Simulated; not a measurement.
# The valence band of SrCdSiS4 as photoemission sees it, part 3 of 5

What would valence photoemission of SrCdSiS4 look like, and what sets its shape? Spin–orbit coupling is left out of the bands unless a step names it.

DFT, r2SCAN, plane-wave PAW, default files, scalar-relativistic (the session's first sound run).

So far, gap on the k-mesh (eV): step 2 (self-consistent run, DOS and bands) 3.27.

## 3. With RPBE

This step: DFT, RPBE, plane-wave PAW, default files, scalar-relativistic.

The run is repeated with RPBE on the same cell, to see how much the levels hang on the functional.

Input file input.yaml:

```yaml
crystal:
  lattice:
    - [10.2821, 0.0, 0.0]
    - [0.0, 5.07755, 3.18495]
    - [0.0, -5.07755, 3.18495]
  atoms:
    - { symbol: Cd, position: [0.25, 0.61211, 0.27383] }
    - { symbol: Cd, position: [0.75, 0.27383, 0.61211] }
    - { symbol: Sr, position: [0.5, 0.0, 0.0] }
    - { symbol: Sr, position: [0.0, 0.0, 0.0] }
    - { symbol: S, position: [0.25, 0.1958, 0.3282] }
    - { symbol: S, position: [0.75, 0.3282, 0.1958] }
    - { symbol: S, position: [0.25, 0.9147, 0.7091] }
    - { symbol: S, position: [0.75, 0.7091, 0.9147] }
    - { symbol: S, position: [0.9166, 0.9133, 0.4641] }
    - { symbol: S, position: [0.0834, 0.4641, 0.9133] }
    - { symbol: S, position: [0.5834, 0.9133, 0.4641] }
    - { symbol: S, position: [0.4166, 0.4641, 0.9133] }
    - { symbol: Si, position: [0.25, 0.2701, 0.7057] }
    - { symbol: Si, position: [0.75, 0.7057, 0.2701] }
kpoints:
  mp_grid: { grid: [2, 4, 4] }
  band_path:
    path:
      - [[0.0, 0.0, 0.0], [0.0, 0.5, -0.5], [0.0, 0.651636, -0.348364]]
      - [[0.0, 0.348364, 0.348364], [0.0, 0.0, 0.0], [0.5, 0.0, 0.0], [0.5, 0.348364, 0.348364]]
      - [[0.5, 0.651636, -0.348364], [0.5, 0.5, -0.5], [0.0, 0.5, -0.5]]
      - [[0.0, 0.0, 0.0], [0.0, 0.5, 0.0], [0.5, 0.5, 0.0]]
    npoints: 6
scf:
  occupations: { method: fermi_dirac, width: 0.02 }
  n_extra_bands: 32
hamiltonian:
  xc: rpbe
  pseudopotentials: { kind: paw }
output:
  forces: true
  stress: true
  dos:
    projected: true
    de: 0.05
    e_range: [-28, 12]
    nscf_kmesh: { grid: [4, 8, 8] }
  fatbands: true
```

Launch:

```sh
$ dft run input.yaml --threads 4 --pin off --max-ram 8192MiB --backend cpu --events-out ev --progress --plain --runs-dir out
```

Numbers of over 12 decimals in the logs are rounded to 6 here.

Log:

```text
[...]
Crystal: 14 atoms, lattice volume = 332.559 Å³
Basis set: ecut = 420 eV, 6441 PW (Γ), exchange–correlation on 144×90×90 points (8 copies of the dense FFT grid, shifted against one another)
Bands: 90, of which v1, the nominal top of the filled ones, is band 58 counted from 1 (57 counted from 0)
Symmetry: 4 space group operations
[...]
k-points: 14 of 32 (time reversal used)
[...]
SCF iter   1: F=—  HF=-32165.173168 eV  |F-HF|=—  |Δ(HF+E_count)|=         —  Δρ=2.81e-3  dr2=2.27e-2  ethr=1.77e-3  ⟨swp⟩=7.1  Hψ=6347  notcnv=0  defer=195
[...]
SCF iter   8: F=-32165.174207 eV  HF=-32165.174207 eV  |F-HF|=9.62e-9  |Δ(HF+E_count)|=   3.64e-7  Δρ=1.25e-6  dr2=8.27e-9  ethr=8.62e-11  ⟨swp⟩=13.9  Hψ=7675  notcnv=0
SCF 1 converged in 8 iterations: F = -32165.174207 eV  dr2 = 8.27e-9
[...]
NSCF: frozen V_eff on 58 k-points
[...]
SCF converged after 8 iterations
Free energy (F): -32165.174207 eV
[...]
Internal energy: -32165.174207 eV  (E = F + TS)
E sigma→0 (E₀):  -32165.174207 eV
Fermi energy:    7.445807 eV
[...]
--- Forces (eV/Å), atoms counted from 1 ---
  atom   1  Cd     0.00000000    -0.00855605    -0.07672274
  atom   2  Cd     0.00000000     0.00855605    -0.07672274
  atom   3  Sr     0.00000000     0.00000000     0.04060246
  atom   4  Sr     0.00000000     0.00000000     0.04060246
  atom   5  S     -0.00000000     0.17043007    -0.18234285
  atom   6  S      0.00000000    -0.17043007    -0.18234285
  atom   7  S      0.00000000    -0.35782744     0.04256547
  atom   8  S      0.00000000     0.35782744     0.04256547
  atom   9  S      0.24944744    -0.03757888     0.01372895
  atom  10  S     -0.24944744     0.03757888     0.01372895
  atom  11  S     -0.24944744    -0.03757888     0.01372895
  atom  12  S      0.24944744     0.03757888     0.01372895
  atom  13  Si    -0.00000000     0.11861383     0.14844445
  atom  14  Si     0.00000000    -0.11861383     0.14844445
  max |Σ_I F_I| component: 9.41e-6 eV/Å
--- Stress (GPa, compression-positive) ---
        3.883926       0.000000       0.000000
        0.000000       4.057158       0.000000
        0.000000       0.000000       4.426666
  P = ⅓ Tr σ = 4.1226 GPa (41.226 kbar)
--- Band table (eV; the first three rows and the last of 14) ---
  k-point 0: bands = [... 54 lower, 5.4214, 5.4514, 5.5364, 5.6123, 8.9465, 9.6532, 10.0765, 10.1122, ... 28 higher]
  k-point 1: bands = [... 54 lower, 5.1035, 5.2846, 5.4785, 5.6582, 9.1337, 9.3787, 10.3478, 10.3541, ... 28 higher]
  k-point 2: bands = [... 54 lower, 5.1696, 5.3221, 5.4511, 5.5879, 8.9236, 9.5328, 10.0656, 10.1913, ... 28 higher]
  k-point 13: bands = [... 54 lower, 5.4393, 5.4393, 5.8545, 5.8545, 9.3972, 9.3972, 10.2957, 10.2957, ... 28 higher]
```

Elapsed: 2.6 min, on 4 threads of Arm Neoverse V2, shared host; peak memory 1.7 GiB; 10 min of CPU time.

This step gave:

| Quantity | Value |
| --- | --- |
| free energy | -32165.1742 eV |
| Fermi energy | 7.446 eV |
| pressure | 4.123 GPa |
| gap on the k-mesh | 2.939 eV |
| share of occupied states in no projected shell | 0.0132 of the occupied states in the window |
| gap on the path | 2.939 eV |
| least direct gap on the path | 3.046 eV |

The electronic bands at the labelled points (eV, zero at the valence-band maximum; v1 is the highest filled band, c1 the lowest empty one):

```
     point     v4     v3     v2     v1    c1    c2    c3    c4
         Γ  -0.56  -0.53  -0.45  -0.37  2.96  3.67  4.09  4.13
   halfway  -0.73  -0.66  -0.42  -0.26  3.29  3.49  3.98  4.46
         Y  -0.33  -0.33  -0.11   0.00  3.05  3.65  4.08  4.29
   halfway  -0.37  -0.36  -0.13  -0.08  3.20  3.44  4.09  4.29
        F0  -0.50  -0.48  -0.33  -0.22  3.25  3.53  3.67  4.30
jump to Δ0  -0.50  -0.48  -0.33  -0.22  3.25  3.53  3.67  4.30
   halfway  -0.94  -0.72  -0.52  -0.37  3.20  3.22  4.27  4.34
         Γ  -0.56  -0.53  -0.45  -0.37  2.96  3.67  4.09  4.13
   halfway  -0.59  -0.56  -0.56  -0.51  3.13  3.65  4.02  4.23
         Z  -0.72  -0.72  -0.54  -0.54  3.46  3.46  4.12  4.12
   halfway  -0.75  -0.75  -0.53  -0.53  3.20  3.20  4.46  4.46
        B0  -0.54  -0.54  -0.38  -0.38  3.36  3.36  4.01  4.01
jump to G0  -0.54  -0.54  -0.38  -0.38  3.36  3.36  4.01  4.01
   halfway  -0.54  -0.54  -0.19  -0.19  3.39  3.39  4.25  4.25
         T  -0.55  -0.55  -0.13  -0.13  3.41  3.41  4.31  4.31
   halfway  -0.41  -0.33  -0.21  -0.04  3.18  3.57  4.18  4.27
         Y  -0.33  -0.33  -0.11   0.00  3.05  3.65  4.08  4.29
 jump to Γ  -0.56  -0.53  -0.45  -0.37  2.96  3.67  4.09  4.13
   halfway  -0.88  -0.70  -0.51  -0.33  3.15  3.39  4.36  4.37
         S  -0.81  -0.66  -0.53  -0.40  2.94  3.55  4.08  4.21
   halfway  -0.84  -0.65  -0.52  -0.40  3.00  3.55  4.06  4.14
         R  -0.89  -0.65  -0.50  -0.41  3.06  3.56  3.97  4.17
```

Of the projections kept (Cd s, Cd d, Sr s, S s, S p, Si s, Si p, not projected), the largest for each band there; the rest of the weight can lie on other orbitals:

```
point        v4        v3        v2        v1                  c1         c2                  c3                  c4
    Γ  S p 0.96  S p 0.96  S p 0.93  S p 0.95           Cd s 0.37  Cd s 0.33  not projected 0.72            S p 0.28
    Y  S p 0.92  S p 0.96  S p 0.96  S p 0.94  not projected 0.34  Cd s 0.35  not projected 0.38  not projected 0.30
   F0  S p 0.93  S p 0.95  S p 0.93  S p 0.95           Cd s 0.36  Cd s 0.39  not projected 0.37  not projected 0.34
   Δ0  S p 0.93  S p 0.95  S p 0.93  S p 0.95           Cd s 0.36  Cd s 0.39  not projected 0.37  not projected 0.34
    Γ  S p 0.96  S p 0.96  S p 0.93  S p 0.95           Cd s 0.37  Cd s 0.33  not projected 0.72            S p 0.28
    Z  S p 0.92  S p 0.92  S p 0.96  S p 0.96           Cd s 0.46  Cd s 0.46  not projected 0.56  not projected 0.56
```

Maxima picked by a test of local sharpness, so broad peaks and shoulders can be missing; peaks within 0.45 eV of a curve's cut are left out. Valence peaks, by row:

```
photon energy (eV)  binding energy (eV)  height (% of the maximum within 13 eV)  main shell  its share (%)
              21.2                7.489                                     100       Cd 4d          95.43
              21.2                6.039                                   12.58        S 3p          73.21
              21.2                3.739                                   26.42        S 3p          92.13
              21.2                3.189                                    26.5        S 3p          92.32
              21.2                1.289                                   51.52        S 3p           94.6
                60                16.14                                    4.46       Sr 4p          96.19
                60                11.69                                   6.312        S 3s          67.01
                60                7.439                                     100       Cd 4d          99.48
                60                6.039                                   4.015       Cd 4d          63.78
              1487                16.14                                   47.55       Sr 4p          99.12
              1487                13.19                                   6.759        S 3s          74.76
              1487                11.69                                   19.76        S 3s          89.71
              1487                7.489                                     100       Cd 4d          98.86
              1487                6.039                                   6.106       Cd 4d           41.7
              5415                16.14                                   111.4       Sr 4p           99.2
              5415                13.19                                    16.2        S 3s          77.64
              5415                11.69                                   46.62        S 3s          94.65
              5415                7.489                                     100       Cd 4d          97.87
              5415                6.039                                   9.897        S 3s          42.58
              5415                3.789                                   5.406        S 3p          31.86
              9252                16.14                                   163.8       Sr 4p          99.12
              9252                13.19                                   26.55        S 3s          77.87
              9252                11.69                                   75.82        S 3s          95.64
              9252                7.489                                     100       Cd 4d          96.69
              9252                6.039                                   14.32        S 3s          48.37
              9252                3.789                                   8.067       Cd 5s          32.94
```

Spectra as before, but with a recipe of its own (widths, and in some runs the light), which changes peak heights and what is resolved: Gaussian 0.45 eV, Lorentzian 0.1 eV plus 0 times the binding energy, linear light, analyser at 54.7°, Fermi edge at 300 K; some photon energies differ too.

The two runs compared:

```
                         quantity  this run  base run  difference
             gap on the path (eV)    2.9388    3.2742      -0.335
least direct gap on the path (eV)     3.046    3.3481      -0.302
           gap on the k-mesh (eV)    2.9388    3.2742      -0.335
```

The two runs differ clearly in the gap on the path: 2.94 eV against 3.27 eV.

At this level the gap is 2.94 eV on the path.

(Continued in part 4 of 5.)

[Logs are printed without paths, hosts, clocks, repeated set-up lines and the standing remarks that a program may print on its own settings, such as how far it seeks lower states.]

[Hosts, paths, dates, database ids (printed as entryN), source tags and the programs' standing remarks are cut or masked in the printed files.]

[Maps of the electrostatic potential energy from the program leave out the sawtooth potential of an applied field or a dipole correction, so their vacuum need not be flat; work functions include it.]

[Peak lists hold at most the 14 tallest peaks of each spectrum; further lines can be left out.]
